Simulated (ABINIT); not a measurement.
# GaP (F-43m): a self-consistent loop beyond G0W0, cycle by cycle, part 3 of 3

Wanted: G0W0 and self-consistent gaps of GaP (F-43m), with the cost of the cycles.

ABINIT 10.8.3; PBE and many-body steps on it, plane waves. Known limits of the many-body steps: not at the basis limit; no spin-orbit coupling; coarse k mesh.

So far. Step 11 (QSGW, cycle 3): Against the cycle before, the gap moves by +0.009 eV.

## Step 14: QSGW, cycle 4

This step: QSGW on PBE, plane waves, norm-conserving pseudopotentials.

The input, run.abi:

```
acell 3*1.0 Angstrom
rprim 
  0.000000000000 2.725250000000 2.725250000000
  2.725250000000 0.000000000000 2.725250000000
  2.725250000000 2.725250000000 0.000000000000
ntypat 2
znucl 31 15
natom 2
typat 1 2
xred 
  0.000000000000 0.000000000000 0.000000000000
  0.250000000000 0.250000000000 0.250000000000
pp_dirpath "pseudos"
pseudos "Ga.upf, P.upf"
ecut 45
ngkpt 4 4 4
nshiftk 1
shiftk 0 0 0
kptopt 1
chksymbreak 0
istwfk *1
occopt 1
irdwfk 1
optdriver 4
nband 78
gwcalctyp 28
ecutsigx 45
symsigma 0
nkptgw 8
kptgw 
  0.0000000000 0.0000000000 0.0000000000
  0.2500000000 0.0000000000 0.0000000000
  0.5000000000 0.0000000000 0.0000000000
  0.2500000000 0.2500000000 0.0000000000
  0.5000000000 0.2500000000 0.0000000000
  -0.2500000000 0.2500000000 0.0000000000
  0.5000000000 0.5000000000 0.0000000000
  -0.2500000000 0.5000000000 0.2500000000
bdgw 
  11 23
  11 23
  11 23
  11 23
  11 23
  11 23
  11 23
  11 23
ecuteps 5
irdscr 1
ppmodel 1
irdqps 1
rhoqpmix 0.3
indata_prefix "in"
outdata_prefix "out"
tmpdata_prefix "tmp"
```

Launch:

```
$ OMP_NUM_THREADS=1 mpirun -n 4 abinit run.abi > log
```

Numbers of over 12 decimals in the logs are rounded to 6 here.

The program printed:

```text
.Version 10.8.3 of ABINIT. v10.8.2 released Aug 2026.

 Symmetries : space group F-4 3 m (#216); Bravais cF (face-center cubic)
[... echo of the input left out ...]
== DATASET  1 ==================================================================
-   mpi_nproc: 4, omp_nthreads: 1 (-1 if OMP is not activated)

--- !DatasetInfo
iteration_state: {dtset: 1, }
dimensions: {natom: 2, nkpt: 8, mband: 78, nsppol: 1, nspinor: 1, nspden: 1, mpw: 3972, }
cutoff_energies: {ecut:  45.0, pawecutdg:  -1.0, }
[...]
.  kptgw no:  3; Maximum DeltaE = (   0.034  -0.034) for band index:  9
[...]
.  kptgw no:  7; Maximum DeltaE = (   0.035   0.000) for band index: 13
.  kptgw no:  8; Maximum DeltaE = (  -0.002  -0.000) for band index:  1

== END DATASET(S) ==============================================================
================================================================================

 -outvars: echo values of variables after computation  --------
           etotal      0.0000000000E+00
            nband          78
             nkpt           8
          spgroup         216
 [... the other variables as echoed above ...]

 Calculation completed.
```

Wall time 91 s (4 MPI ranks of Intel Xeon Platinum 8559C (Emerald Rapids), shared host); peak memory 1.3 GiB; 6.1 min of CPU time.

This step gave:

```
quasiparticle gap on the mesh                         : 2.362 eV
gap of the density functional on the mesh             : 1.653 eV
k of the valence top                                  : 0, 0, 0
k of the conduction bottom                            : 0.5, 0.5, 0
least direct quasiparticle gap on the computed points : 2.945 eV
```

Against the cycle before, the gap moves by −0.009 eV.

## Step 15: Screening, 4×4×4 mesh, 78 bands, screening to 136.1 eV

This step: RPA screening on PBE, plane waves, norm-conserving pseudopotentials.

The input, run.abi:

```
acell 3*1.0 Angstrom
rprim 
  0.000000000000 2.725250000000 2.725250000000
  2.725250000000 0.000000000000 2.725250000000
  2.725250000000 2.725250000000 0.000000000000
ntypat 2
znucl 31 15
natom 2
typat 1 2
xred 
  0.000000000000 0.000000000000 0.000000000000
  0.250000000000 0.250000000000 0.250000000000
pp_dirpath "pseudos"
pseudos "Ga.upf, P.upf"
ecut 45
ngkpt 4 4 4
nshiftk 1
shiftk 0 0 0
kptopt 1
chksymbreak 0
istwfk *1
occopt 1
irdwfk 1
optdriver 3
nband 78
ecuteps 5
inclvkb 2
awtr 1
symchi 1
gwcalctyp 28
mbpt_sciss 1.054 eV
nqptdm 1
qptdm 
  0 0 0
indata_prefix "in"
outdata_prefix "out"
tmpdata_prefix "tmp"
```

The program printed:

```text
.Version 10.8.3 of ABINIT. v10.8.2 released Aug 2026.

 Symmetries : space group F-4 3 m (#216); Bravais cF (face-center cubic)
[... echo of the input left out ...]
== DATASET  1 ==================================================================
-   mpi_nproc: 4, omp_nthreads: 1 (-1 if OMP is not activated)

--- !DatasetInfo
iteration_state: {dtset: 1, }
dimensions: {natom: 2, nkpt: 8, mband: 78, nsppol: 1, nspinor: 1, nspden: 1, mpw: 3972, }
cutoff_energies: {ecut:  45.0, pawecutdg:  -1.0, }
[...]
[... chi0 elements left out ...]
 For q-point:  0.000010 0.000020 0.000030
  dielectric constant =  14.0512
  dielectric constant without local fields =  15.1477

  Average fulfillment of the sum rule on Im[epsilon] for q-point    1 :     39.50  [%]
[... wings left out ...]
== END DATASET(S) ==============================================================
================================================================================

 -outvars: echo values of variables after computation  --------
           etotal      0.0000000000E+00
            nband          78
             nkpt           8
          spgroup         216
 [... the other variables as echoed above ...]

 Calculation completed.
```

It took 4.4 s on 4 MPI ranks; peak memory 0.58 GiB; 17 s of CPU time.

This step gave:

* ε∞ with local fields, on this mesh, along the program's q direction: 14.05
* the same without local fields: 15.15
* plasma frequency: 29.76 eV
* plane waves in the screening matrix: 137

This screening uses the functional's bands under a rigid shift, the mean opening of the cycle before.

## Step 16: Screening, 4×4×4 mesh, 78 bands, screening to 136.1 eV

This step: RPA screening on PBE from quasiparticle energies and orbitals, plane waves, norm-conserving pseudopotentials.

run.abi: that of step 15 with these lines changed.

```diff
@@ -29,7 +29,13 @@
 symchi 1
+irdqps 1
 gwcalctyp 28
-mbpt_sciss 1.054 eV
-nqptdm 1
+nqptdm 7
 qptdm 
-  0 0 0
+  0.2500000000 0.0000000000 0.0000000000
+  0.5000000000 0.0000000000 0.0000000000
+  0.2500000000 0.2500000000 0.0000000000
+  0.5000000000 0.2500000000 0.0000000000
+  -0.2500000000 0.2500000000 0.0000000000
+  0.5000000000 0.5000000000 0.0000000000
+  -0.2500000000 0.5000000000 0.2500000000
 indata_prefix "in"
```

The input, mrgscr.stdin:

```
2
merged
q0_SCR
out_SCR
1
```

Launch:

```
$ OMP_NUM_THREADS=1 mpirun -n 4 abinit run.abi > log; mrgscr < mrgscr.stdin
```

The program printed:

```text
.Version 10.8.3 of ABINIT. v10.8.2 released Aug 2026.

 Symmetries : space group F-4 3 m (#216); Bravais cF (face-center cubic)
[... echo of the input left out ...]
== DATASET  1 ==================================================================
-   mpi_nproc: 4, omp_nthreads: 1 (-1 if OMP is not activated)

--- !DatasetInfo
iteration_state: {dtset: 1, }
dimensions: {natom: 2, nkpt: 8, mband: 78, nsppol: 1, nspinor: 1, nspden: 1, mpw: 3972, }
cutoff_energies: {ecut:  45.0, pawecutdg:  -1.0, }
[...]
q-point number  1        q = ( 0.250000, 0.000000, 0.000000) [r.l.u.]
--------------------------------------------------------------------------------
[... chi0 elements left out ...]
  Average fulfillment of the sum rule on Im[epsilon] for q-point    2 :     47.80  [%]

--------------------------------------------------------------------------------
  q-point number  2        q = ( 0.500000, 0.000000, 0.000000) [r.l.u.]
--------------------------------------------------------------------------------
[... chi0 elements left out ...]
  Average fulfillment of the sum rule on Im[epsilon] for q-point    3 :     44.00  [%]

 [... 5 further q-points ...]
```

It took 15 s on 4 MPI ranks; peak memory 0.76 GiB.

This step gave:

```
plasma frequency                    : 29.76 eV
plane waves in the screening matrix : 137
```

This screening reads the quasiparticle levels of the cycle before.

## Step 17: QSGW, cycle 5

This step: QSGW on PBE, plane waves, norm-conserving pseudopotentials.

run.abi: that of step 16 with these lines changed.

```diff
@@ -23,12 +23,10 @@
 irdwfk 1
-optdriver 3
+optdriver 4
 nband 78
-ecuteps 5
-inclvkb 2
-awtr 1
-symchi 1
-irdqps 1
 gwcalctyp 28
-nqptdm 7
-qptdm 
+ecutsigx 45
+symsigma 0
+nkptgw 8
+kptgw 
+  0.0000000000 0.0000000000 0.0000000000
   0.2500000000 0.0000000000 0.0000000000
@@ -40,2 +38,16 @@
   -0.2500000000 0.5000000000 0.2500000000
+bdgw 
+  11 23
+  11 23
+  11 23
+  11 23
+  11 23
+  11 23
+  11 23
+  11 23
+ecuteps 5
+irdscr 1
+ppmodel 1
+irdqps 1
+rhoqpmix 0.3
 indata_prefix "in"
```

Launch:

```
$ OMP_NUM_THREADS=1 mpirun -n 4 abinit run.abi > log
```

The program printed:

```text
.Version 10.8.3 of ABINIT. v10.8.2 released Aug 2026.

 Symmetries : space group F-4 3 m (#216); Bravais cF (face-center cubic)
[... echo of the input left out ...]
== DATASET  1 ==================================================================
-   mpi_nproc: 4, omp_nthreads: 1 (-1 if OMP is not activated)

--- !DatasetInfo
iteration_state: {dtset: 1, }
dimensions: {natom: 2, nkpt: 8, mband: 78, nsppol: 1, nspinor: 1, nspden: 1, mpw: 3972, }
cutoff_energies: {ecut:  45.0, pawecutdg:  -1.0, }
[...]
.  kptgw no:  3; Maximum DeltaE = (  -0.012   0.005) for band index:  8
[...]
.  kptgw no:  7; Maximum DeltaE = (  -0.005   0.000) for band index: 13
.  kptgw no:  8; Maximum DeltaE = (   0.001  -0.000) for band index:  2

== END DATASET(S) ==============================================================
================================================================================

 -outvars: echo values of variables after computation  --------
           etotal      0.0000000000E+00
            nband          78
             nkpt           8
          spgroup         216
 [... the other variables as echoed above ...]

 Calculation completed.
```

It took 91 s on 4 MPI ranks; peak memory 1.3 GiB; 6.1 min of CPU time.

Numbers from this step:

| Quantity | Value |
| --- | --- |
| quasiparticle gap on the mesh | 2.355 eV |
| gap of the density functional on the mesh | 1.653 eV |
| k of the valence top | 0, 0, 0 |
| k of the conduction bottom | 0.5, 0.5, 0 |
| least direct quasiparticle gap on the computed points | 2.939 eV |

Against the cycle before, the gap moves by −0.007 eV.

## Step 18: Side by side

Times are wall times on 4 MPI ranks of Intel Xeon Platinum 8559C (Emerald Rapids), shared host, good to a factor of about two. A run's time includes the screening step that it read.

```
          run   mesh  bands  screening cutoff (eV)  DFT gap (eV)  gap on the mesh (eV)  direct (eV)  ε∞ used     time
         G0W0  4×4×4     78                  136.1         1.653                 2.174        2.680    18.11     22 s
QSGW, cycle 1  4×4×4     78                  136.1         1.653                 2.307        2.887    18.11  1.8 min
QSGW, cycle 2  4×4×4     78                  136.1         1.653                 2.362        2.949    14.24  1.9 min
QSGW, cycle 3  4×4×4     78                  136.1         1.653                 2.371        2.958    14.06  1.8 min
QSGW, cycle 4  4×4×4     78                  136.1         1.653                 2.362        2.945    14.01  1.9 min
QSGW, cycle 5  4×4×4     78                  136.1         1.653                 2.355        2.939    14.05  1.8 min
```

## Step 19: Results

| Item | Value |
| --- | --- |
| G0W0 | 2.174 eV |
| QSGW, cycle 1 | 2.307 eV |
| QSGW, cycle 2 | 2.362 eV |
| QSGW, cycle 3 | 2.371 eV |
| QSGW, cycle 4 | 2.362 eV |
| QSGW, cycle 5 | 2.355 eV |
| known limits | not at the basis limit; no spin-orbit coupling; coarse k mesh |

In words: Only the bands that the input lists are updated; the others, empty or deep, keep the functional's energies or take a rigid shift. QSGW ends at 2.35 eV, +0.18 eV from G0W0, after 5 cycles that took 9 min beside the first screening; the last moved the gap by 0.007 eV. Against experiment, by QSGW, cycle 5: the gap of 2.35 eV lies +0.10 eV from the measured 2.25 ± 0.04 eV (indirect, 300 K, on Si, 2020). These are gaps on the mesh, at modest bands and cutoff. The calculation has static nuclei and no excitons; a measured gap holds zero-point and thermal motion, which mostly lowers it. Bands and cutoff are finite, so the gap is not at the basis limit. The miss can reach some tenths of an eV and take either sign; the mesh is an error of its own. A denser mesh or path gives a starting gap of 1.59 eV: the GW mesh misses a band edge, so its gaps are not the fundamental one. The 4×4×4 mesh is coarse for this cell, which bears on the long-range parts of exchange and screening. In the updated screening the q = 0 part is built from Kohn-Sham bands under a rigid shift, the other q from the quasiparticle levels. The many-body steps are scalar-relativistic: spin-orbit coupling is not in them.

[Paths, hosts, dates, memory and timing lines, banners, echoed tables and standing remarks are left out of the program output.]

[Logs are printed without paths, hosts, clocks, repeated set-up lines and the standing remarks that a program may print on its own settings, such as how far it seeks lower states.]

[Runs of the session that timed out or met a known fault of the program may be left out.]

[Hosts, paths, dates, database ids (printed as entryN), source tags and the programs' standing remarks are cut or masked in the printed files.]

[G0W0 gaps are taken among the corrected bands and points alone; a level outside them can change the order at an edge.]

[Where the unnamed code stands beside ABINIT at settings called matched, ABINIT's density can come from a denser mesh and the files from another edition; pairs whose starting gaps differed by over 0.03 eV were left out, so agreement reads better than it is.]
